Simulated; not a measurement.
**How well the gap of SrZrS3 (Pnma) can be computed**

The study climbs from cheap functionals to G0W0 on SrZrS3 (Pnma) and then asks what each convergence step is worth.

Calculated with an electronic-structure code; density functionals, hybrids, G0W0, plane waves, PAW.

## Step 1: Starting point

Symmetry: Pnma, No. 62, orthorhombic system. Conventional cell: a = 8.504 Å, b = 3.820 Å, c = 13.917 Å, α = 90.00°, β = 90.00°, γ = 90.00°. Sr has 9 S at 3.03 to 3.75 Å nearest. Nearest to Zr lie 6 S at 2.45 to 2.62 Å. Nearest to S lie 2 Zr at 2.56 Å and 3 Sr at 3.11 to 3.35 Å. Nearest to S lie 1 Zr at 2.45 Å and 4 Sr at 3.03 to 3.08 Å. Nearest to S lie 3 Zr at 2.58 to 2.62 Å and 2 Sr at 3.05 to 3.75 Å. Farther neighbours and most contacts between anions are not listed.

Geometry: measured lattice cell, ions relaxed with LDA; the structure entry is the Materials Project's. The runs that relaxed it are not among those shown. The default PAW set here is soft_2. Its files were made with PBE.

## Step 2: LDA bands

The cheap functional maps the bands first; the places of the edges decide which points the dearer methods must see.

This step: DFT, LDA, plane waves, PAW.

The input, input.yaml:

```yaml
crystal:
  lattice:
    - [8.504, 0.0, 0.0]
    - [0.0, 3.82, 0.0]
    - [0.0, 0.0, 13.917]
  atoms:
    - { symbol: Sr, position: [0.0639569383, 0.25, 0.1809669861] }
    - { symbol: Sr, position: [0.9360430617, 0.75, 0.8190330139] }
    - { symbol: Sr, position: [0.5639569383, 0.25, 0.3190330139] }
    - { symbol: Sr, position: [0.4360430617, 0.75, 0.6809669861] }
    - { symbol: Zr, position: [0.6733195468, 0.75, 0.0554089213] }
    - { symbol: Zr, position: [0.1733195468, 0.75, 0.4445910787] }
    - { symbol: Zr, position: [0.8266804532, 0.25, 0.5554089213] }
    - { symbol: Zr, position: [0.3266804532, 0.25, 0.9445910787] }
    - { symbol: S, position: [0.6626736242, 0.75, 0.4842720432] }
    - { symbol: S, position: [0.2073510717, 0.25, 0.7845789962] }
    - { symbol: S, position: [0.4866046753, 0.25, 0.1053468256] }
    - { symbol: S, position: [0.9866046753, 0.25, 0.3946531744] }
    - { symbol: S, position: [0.3373263758, 0.25, 0.5157279568] }
    - { symbol: S, position: [0.0133953247, 0.75, 0.6053468256] }
    - { symbol: S, position: [0.1626736242, 0.75, 0.0157279568] }
    - { symbol: S, position: [0.7073510717, 0.25, 0.7154210038] }
    - { symbol: S, position: [0.2926489283, 0.75, 0.2845789962] }
    - { symbol: S, position: [0.7926489283, 0.75, 0.2154210038] }
    - { symbol: S, position: [0.8373263758, 0.25, 0.9842720432] }
    - { symbol: S, position: [0.5133953247, 0.75, 0.8946531744] }
kpoints:
  mp_grid: { grid: [4, 6, 2] }
  band_path:
    path:
      - [[0.0, 0.0, 0.0], [0.5, 0.0, 0.0], [0.5, 0.5, 0.0], [0.0, 0.5, 0.0], [0.0, 0.0, 0.0], [0.0, 0.0, 0.5], [0.5, 0.0, 0.5], [0.5, 0.5, 0.5], [0.0, 0.5, 0.5], [0.0, 0.0, 0.5]]
      - [[0.5, 0.0, 0.0], [0.5, 0.0, 0.5]]
      - [[0.0, 0.5, 0.0], [0.0, 0.5, 0.5]]
      - [[0.5, 0.5, 0.0], [0.5, 0.5, 0.5]]
    npoints: 6
hamiltonian:
  xc: lda
scf:
  occupations: { method: fermi_dirac, width: 0.02 }
  n_extra_bands: 10
output:
  eigenvalues: true
```

Started as:

```console
$ dft run input.yaml --threads 32 --pin off --max-ram 129024MiB --backend cuda --events-out ev --progress --plain --runs-dir out --devices 1 --max-vram 157GiB  # rebuilt from the run's record
```

Numbers of over 12 decimals in the logs are rounded to 6 here.

What it wrote:

```text
scf.n_extra_bands = 10 over 80 filled bands (N_el = 160.0): the run solves 90 bands
GPUs: using 1 of 1 available (devices: 1).
Engine: dft, aarch64-unknown-linux-gnu
Pseudopotentials: kind: paw
Pseudopotential: Sr, paw, valence charge 10, recommended cutoff 420 eV (normal), Sr.paw
Pseudopotential: Zr, paw, valence charge 12, recommended cutoff 420 eV (normal), Zr.paw
Pseudopotential: S, paw, valence charge 6, recommended cutoff 420 eV (normal), S.paw
Functional definition: SPW92
  exchange = slater_x
  correlation = pw_c
device memory: the entry about to start is reckoned to put 9.0 GiB on a device that reports 182.5 GiB free (of which the cap on the GPU budget leaves the run 157.0 GiB)
GPU FFT provider: cuFFT
GPU libraries: cuBLAS 13.8.1, cuFFT 12.4.0, cuSOLVER 12.3.2
GPU matrix products: emulated (plane waves: as basis.precision tells), large ones in fixed point in workspaces of 1.00 GiB
Crystal: 20 atoms, lattice volume = 452.098 Å³
Basis set: ecut = 420 eV, 8843 PW (Γ)
Bands: 90, of which v1, the nominal top of the filled ones, is band 80 counted from 1 (79 counted from 0)
Symmetry: 8 space group operations
Space group: Pnma (ITA 62), of the structure as read, at distance tolerance 7.7e-5 Å
k-points: 24 of 48
Non-local potential: Sr, projectors of the file, l = 0: 3, l = 1: 2, l = 2: 2
Non-local potential: Zr, projectors of the file, l = 0: 3, l = 1: 2, l = 2: 2, l = 3: 2
Non-local potential: S, projectors of the file, l = 0: 2, l = 1: 2, l = 2: 2
PAW form: soft (Blöchl's): semilocal exchange-correlation on the pseudo side does not see the compensation charge
PAW frozen core: Sr, regenerated for the run's functional, and the local potential with it (the file was generated under x = pbe(κ = 0.804, μ = 0.219515), c = pbe(β = 0.066725))
PAW frozen core: Zr, regenerated for the run's functional, and the local potential with it (the file was generated under x = pbe(κ = 0.804, μ = 0.219515), c = pbe(β = 0.066725))
PAW frozen core: S, regenerated for the run's functional, and the local potential with it (the file was generated under x = pbe(κ = 0.804, μ = 0.219515), c = pbe(β = 0.066725))
PAW one-centre angular grid: Sr, 110 points (default); XC on 64 Gauss nodes
PAW one-centre angular grid: Zr, 590 points (default); XC on 64 Gauss nodes
PAW one-centre angular grid: S, 110 points (default); XC on 64 Gauss nodes
Initial density: superposition of atomic densities (neutral atoms: chi_scale 0, normalization atom), corrected by the library's trained network
Initial wavefunctions: pseudopotential atomic-orbital guess
GPU buffer pool allocated for 155520 grid points (all kernels)
GPU transforms: local potential and band sums: pruned to the plane-wave sphere, on 60×25×96
Functional: x = slater, c = lda
SCF iter   1: F=—  HF=-40559.200383 eV  |F-HF|=—  |Δ(HF+E_count)|=         —  Δρ=6.20e-3  dr2=2.01e-1  ethr=1.77e-3  ⟨swp⟩=9.1  Hψ=10933  notcnv=0
preconditioner: auto → Resta (q_TF=auto, 2.295 Å⁻¹)  ε∞=5.5  [insulator: Δε(μ)=0.291 eV  Ē_g=9.056 eV  σ=0.020 eV  W_gap=1.00  n_scr=102 (ndim 8)  ℏωp=19.1 eV  f_vac=0.000  D(μ)=0.00/eV (n_scr^D=0)  ε∞_Penn≈5.5]
SCF iter   2: F=—  HF=-40559.164792 eV  |F-HF|=—  |Δ(HF+E_count)|=   3.56e-2  Δρ=2.96e-3  dr2=3.62e-2  ethr=1.25e-4  ⟨swp⟩=2.8  Hψ=3704  notcnv=0  defer=48
SCF iter   3: F=—  HF=-40559.156126 eV  |F-HF|=—  |Δ(HF+E_count)|=   8.67e-3  Δρ=1.20e-3  dr2=7.11e-3  ethr=2.26e-5  ⟨swp⟩=2.4  Hψ=2984  notcnv=0  defer=48
SCF iter   4: F=—  HF=-40559.153916 eV  |F-HF|=—  |Δ(HF+E_count)|=   2.21e-3  Δρ=1.87e-4  dr2=1.80e-4  ethr=4.45e-6  ⟨swp⟩=2.0  Hψ=2964  notcnv=0  defer=48
SCF iter   5: F=—  HF=-40559.154993 eV  |F-HF|=—  |Δ(HF+E_count)|=   1.08e-3  Δρ=4.95e-5  dr2=1.64e-5  ethr=1.12e-7  ⟨swp⟩=2.0  Hψ=4032  notcnv=0  defer=48
SCF iter   6: F=—  HF=-40559.154439 eV  |F-HF|=—  |Δ(HF+E_count)|=   5.54e-4  Δρ=1.44e-5  dr2=1.70e-6  ethr=1.02e-8  ⟨swp⟩=2.0  Hψ=3290  notcnv=0  defer=48
SCF iter   7: F=—  HF=-40559.154439 eV  |F-HF|=—  |Δ(HF+E_count)|=   2.34e-7  Δρ=4.10e-6  dr2=1.37e-7  ethr=1.06e-9  ⟨swp⟩=2.0  Hψ=3200  notcnv=0  defer=48
SCF iter   8: F=-40559.154439 eV  HF=-40559.154439 eV  |F-HF|=2.19e-9  |Δ(HF+E_count)|=   1.18e-8  Δρ=1.30e-6  dr2=8.50e-9  ethr=6.25e-11  ⟨swp⟩=8.7  Hψ=7030  notcnv=0
SCF 1 converged in 8 iterations: F = -40559.154439 eV  dr2 = 8.50e-9
[...]
concurrent solve slots: 26 of 32 are kept, ahead of what memory takes: no pass of the eigensolver takes more rounds on 26
device memory: the entry about to start is reckoned to put 17.0 GiB on a device that reports 182.5 GiB free (of which the cap on the GPU budget leaves the run 157.0 GiB)
NSCF: frozen V_eff on 76 k-points
SCF converged after 8 iterations
Free energy (F): -40559.154439 eV
Harris-Foulkes:  -40559.154439 eV  (|F-HF|=2.19e-9)
Internal energy: -40559.154437 eV  (E = F + TS)
E sigma→0 (E₀):  -40559.154438 eV
Entropy (-TS):   -0.000001 eV (-0.000 meV/atom)
Fermi energy:    8.116412 eV
--- Per-component energies (eV) ---
  E_band       = -910.736826
  E_kinetic    = 3606.656740
  E_local      = -7336.175419  (includes V_loc(G=0)·N_el)
  E_nonlocal   = 1503.102213
  E_hartree    = 2179.918397
  E_xc         = -2492.554472
  E_vxc        = -2474.359956  (∫ρ·V_xc dr)
  E_paw        = -28607.798163  (= ΣΔE_a)
  E_vpaw       = -569.798165  (= ΣTr[D̂ρ^β])
  E_aug_tail   = 0.000101  (compensation charges beyond the density's cutoff)
  E_ewald      = -9416.800351
  E_core_change = 4.496516  (= ΣΔE_core)
  E_smearing   = -0.000001  (= −TS)
  E_closure    = -0.000000  (closes the sum)
  Σ components = -40559.154439   (vs F -40559.154439, Δ=0.00e0)
--- Band table (eV; the first three rows and the last of 24) ---
[... rows of the band table ...]
```

Run time: 3.3 s. Hardware: 1 × NVIDIA GB200 with 32 threads of Arm Neoverse V2, shared host; peak memory 1.2 GiB.

In the SCF lines HF is the Harris–Foulkes energy and dr2 the Hartree energy of the density residual, in eV; the loop may stop once dr2 is under the threshold and the program's other checks hold. Hψ counts applications of the Hamiltonian.

Numbers from this step:

```yaml
filled_bands: 80
gap: 0.3790 eV
valence_top_at: Γ
conduction_bottom_at: Γ
least_direct_gap: 0.3790 eV
```

The gap is direct, at Γ.

Electronic bands along the path, in eV, zero at the top of the highest nominally filled band:

```
    point  band 77  band 78  band 79  band 80  band 81  band 82  band 83  band 84
        Γ    -0.46    -0.45    -0.22     0.00     0.38     0.71     1.32     1.38
  halfway    -0.61    -0.58    -0.46    -0.38     0.55     0.80     1.24     1.25
        X    -0.83    -0.83    -0.78    -0.78     0.91     0.91     1.02     1.02
  halfway    -0.87    -0.87    -0.72    -0.72     1.46     1.46     1.69     1.69
        S    -1.34    -1.34    -1.34    -1.34     1.57     1.57     1.57     1.57
  halfway    -1.23    -1.23    -1.20    -1.20     1.41     1.41     1.59     1.59
        Y    -1.21    -1.21    -1.11    -1.11     1.30     1.30     1.57     1.57
  halfway    -1.17    -0.98    -0.90    -0.73     1.41     1.44     1.81     1.84
        Γ    -0.46    -0.45    -0.22     0.00     0.38     0.71     1.32     1.38
  halfway    -0.59    -0.50    -0.20    -0.04     0.42     0.65     1.34     1.38
        Z    -0.60    -0.60    -0.12    -0.12     0.53     0.53     1.37     1.37
  halfway    -0.71    -0.71    -0.37    -0.37     0.66     0.66     1.25     1.25
        U    -0.84    -0.84    -0.60    -0.60     0.96     0.96     0.98     0.98
  halfway    -0.97    -0.97    -0.76    -0.76     1.53     1.53     1.58     1.58
        R    -1.17    -1.17    -1.17    -1.17     1.53     1.53     1.53     1.53
  halfway    -1.19    -1.19    -1.15    -1.15     1.45     1.45     1.49     1.49
        T    -1.25    -1.25    -1.06    -1.06     1.39     1.39     1.42     1.42
  halfway    -0.92    -0.92    -0.77    -0.77     1.41     1.41     1.82     1.82
        Z    -0.60    -0.60    -0.12    -0.12     0.53     0.53     1.37     1.37
jump to X    -0.83    -0.83    -0.78    -0.78     0.91     0.91     1.02     1.02
  halfway    -0.83    -0.83    -0.67    -0.67     0.93     0.93     1.01     1.01
        U    -0.84    -0.84    -0.60    -0.60     0.96     0.96     0.98     0.98
jump to Y    -1.21    -1.21    -1.11    -1.11     1.30     1.30     1.57     1.57
  halfway    -1.23    -1.23    -1.09    -1.09     1.33     1.33     1.51     1.51
        T    -1.25    -1.25    -1.06    -1.06     1.39     1.39     1.42     1.42
jump to S    -1.34    -1.34    -1.34    -1.34     1.57     1.57     1.57     1.57
```

The electronic bands as a text plot (rows in eV):

```
    1.8 |                   +++                       ++
    1.7 |      ++++      +++ ++         ++          ++
    1.5 |          +++++++++   +          +++++++  +++  ++   + ++
    1.4 |+     ++++   ++ +  +   ++++    ++      ++++  +      ++
    1.3 |++  ++         +       +   +  +
    1.1 |  + ++              ++      + +               +
    1.0 |   +                ++       +                   +++
    0.8 | ++                   +     +
    0.7 |+ +                    ++  +                   ++
    0.5 | +                    +  ++
    0.4 |+                      ++
    0.2 |
    0.1 |
   -0.1 |*                      ***
   -0.2 |**                    *****                    **
   -0.4 | *                         *
   -0.5 |***                 ******  *                 *
   -0.7 |  * ****            *** **** ****              ** **
   -0.8 |****  *            *   ***  **   ***         **  ***
   -0.9 |   *** ***       *****    *** ****         ***   **
   -1.1 |      ****    ***   ***      ********  ****    **  ***
   -1.2 |          *  ****  *                ********* *     ****
   -1.4 |          *** ** **               ***   ***  *      **
   -1.5 |           ***                       ***              **
         Γ  X       S   Y       Γ Z   U       R   T      Z|U|T|SR
```

## Step 3: LDA+SOC

Spin-orbit coupling can split or shift the edges; a non-collinear run measures by how much.

This step: DFT, LDA with spin-orbit coupling, plane waves, PAW.

Changes to input.yaml since step 2:

```diff
@@ -30,7 +30,11 @@
     path:
-      - [[0.0, 0.0, 0.0], [0.5, 0.0, 0.0], [0.5, 0.5, 0.0], [0.0, 0.5, 0.0], [0.0, 0.0, 0.0], [0.0, 0.0, 0.5], [0.5, 0.0, 0.5], [0.5, 0.5, 0.5], [0.0, 0.5, 0.5], [0.0, 0.0, 0.5]]
-      - [[0.5, 0.0, 0.0], [0.5, 0.0, 0.5]]
-      - [[0.0, 0.5, 0.0], [0.0, 0.5, 0.5]]
-      - [[0.5, 0.5, 0.0], [0.5, 0.5, 0.5]]
-    npoints: 6
+      - [0.0, 0.0, 0.0]
+      - [0.5, 0.0, 0.0]
+      - [0.5, 0.5, 0.0]
+      - [0.0, 0.5, 0.0]
+      - [0.0, 0.0, 0.5]
+      - [0.5, 0.0, 0.5]
+      - [0.5, 0.5, 0.5]
+      - [0.0, 0.5, 0.5]
+    npoints: 1
 hamiltonian:
@@ -39,3 +43,6 @@
   occupations: { method: fermi_dirac, width: 0.02 }
-  n_extra_bands: 10
+  n_extra_bands: 20
+magnetization:
+  noncollinear: true
+  spin_orbit: true
 output:
```

What it wrote:

```text
[...]
GPUs: using 1 of 1 available (devices: 1).
[...]
non-collinear run that drives no moment, with spin-orbit: no starting moment large enough to seed its density (crystal.atoms[].spin), no starting occupations that ask for one, no magnetisation constraint and no magnetic field, so the semilocal B_xc is pinned to zero
[...]
GPU FFT provider: cuFFT
[...]
site 18: m = (+0.0000, +0.0000, +0.0000) μB, |m| = 0.0000 μB  (R = 1.06 Å)
  site 19: m = (+0.0000, +0.0000, +0.0000) μB, |m| = 0.0000 μB  (R = 1.06 Å)
Free energy (F): -40564.876488 eV
[...]
Internal energy: -40564.876487 eV  (E = F + TS)
E sigma→0 (E₀):  -40564.876487 eV
Entropy (-TS):   -0.000001 eV (-0.000 meV/atom)
Fermi energy:    8.119104 eV
[...]
--- Band table (eV; the first three rows and the last of 24) ---
[... rows of the band table ...]
[key lines of the parts left out:]
SCF converged after 10 iterations
Magnetization: |M| = 0.0000 μB,  M = (+0.0000, +0.0000, +0.0000) μB
```

The job ended after 3.2 s (1 × NVIDIA GB200 with 32 threads; peak memory 2 GiB).

Numbers from this step:

* gap: 0.3754 eV
* valence top at: Γ
* conduction bottom at: Γ
* least direct gap: 0.3754 eV

The gap is that of LDA.

## Step 4: HSE06

HSE06 mixes in a quarter of exact exchange at short range. Exchange couples all pairs of k points, which makes a full band path dear, so levels are read on the mesh and at chosen points.

This step: DFT, HSE06, plane waves, PAW.

Changes to input.yaml since step 3:

```diff
@@ -27,3 +27,3 @@
 kpoints:
-  mp_grid: { grid: [4, 6, 2] }
+  mp_grid: { grid: [2, 4, 2] }
   band_path:
@@ -40,9 +40,6 @@
 hamiltonian:
-  xc: lda
+  xc: hse06
 scf:
-  occupations: { method: fermi_dirac, width: 0.02 }
-  n_extra_bands: 20
-magnetization:
-  noncollinear: true
-  spin_orbit: true
+  occupations: { method: fixed }
+  n_extra_bands: 10
 output:
```

What it wrote:

```text
[...]
GPUs: using 1 of 1 available (devices: 1).
[...]
davidson cushion auto → on  (no smearing: the cushion is to keep the highest requested band from converging to the state above it; pin scf.eigensolver.cushion to override)
[...]
GPU FFT provider: cuFFT
GPU libraries: cuBLAS 13.8.1, cuFFT 12.4.0, cuSOLVER 12.3.2
[...]
Crystal: 20 atoms, lattice volume = 452.098 Å³
Basis set: ecut = 420 eV, 8843 PW (Γ)
[...]
Stability not checked: this state was not tested for a lower state beside it, because the functional holds exact exchange (a hybrid, or Hartree-Fock), whose exchange loop this test does not read (fock_operator; see scf.lower_state_search)
Free energy (F): -41801.335341 eV
Frozen-core exchange: fock
[...]
Internal energy: -41801.335341 eV  (E = F + TS)
E sigma→0 (E₀):  -41801.335341 eV
Fermi energy:    7.642075 eV
[...]
--- Band table (eV; the first three rows and the last of 12) ---
[... rows of the band table ...]
```

Elapsed: 14 s, on 1 × NVIDIA GB200 with 32 threads; peak memory 2.8 GiB.

Numbers from this step:

```yaml
gap: 1.300 eV
valence_top_at: Γ
conduction_bottom_at: Γ
least_direct_gap: 1.300 eV
```

The gap stands +0.92 eV against LDA.

## Step 5: PBE0

PBE0 keeps its quarter of exact exchange at all distances, which suits crystals with ε∞ near 4 best.

This step: DFT, PBE0, plane waves, PAW.

Changes to input.yaml since step 4:

```diff
@@ -40,3 +40,3 @@
 hamiltonian:
-  xc: hse06
+  xc: pbe0
 scf:
```

What it wrote:

```text
[...]
GPUs: using 1 of 1 available (devices: 1).
[...]
GPU FFT provider: cuFFT
GPU libraries: cuBLAS 13.8.1, cuFFT 12.4.0, cuSOLVER 12.3.2
[...]
Crystal: 20 atoms, lattice volume = 452.098 Å³
Basis set: ecut = 420 eV, 8843 PW (Γ)
Bands: 90, of which v1, the nominal top of the filled ones, is band 80 counted from 1 (79 counted from 0)
Symmetry: 8 space group operations
[...]
k-points: 12 of 16
[...]
SCF iter   6: F=-41801.818620 eV  HF=-41801.818620 eV  |F-HF|=4.00e-9  |Δ(HF+E_count)|=   4.09e-8  Δρ=1.13e-6  dr2=7.43e-8  ethr=4.25e-11  ⟨swp⟩=3.2  Hψ=2976  notcnv=0
SCF 3 converged in 6 iterations: F = -41801.818620 eV  dr2 = 7.43e-8
[...]
Free energy (F): -41801.818622 eV
Frozen-core exchange: fock
[...]
Internal energy: -41801.818622 eV  (E = F + TS)
E sigma→0 (E₀):  -41801.818622 eV
Fermi energy:    7.292534 eV
[...]
--- Band table (eV; the first three rows and the last of 12) ---
[... rows of the band table ...]
```

Run time: 13 s. Hardware: 1 × NVIDIA GB200 with 32 threads; peak memory 2.8 GiB.

This step gave:

```yaml
gap: 1.987 eV
valence_top_at: Γ
conduction_bottom_at: Γ
least_direct_gap: 1.987 eV
```

The gap stands +1.61 eV against LDA.

(Part 1 of 3 ends here.)

[Paths, hosts, dates, memory and timing lines, banners, echoed tables and standing remarks are left out of the program output.]

[Logs are printed without paths, hosts, clocks, repeated set-up lines and the standing remarks that a program may print on its own settings, such as how far it seeks lower states.]

[Runs of the session that timed out or met a known fault of the program may be left out.]

[Cells called generated may have been cut or substituted from an entry of the Crystallography Open Database or the Materials Project.]

[Hosts, paths, dates, database ids (printed as entryN), source tags and the programs' standing remarks are cut or masked in the printed files.]
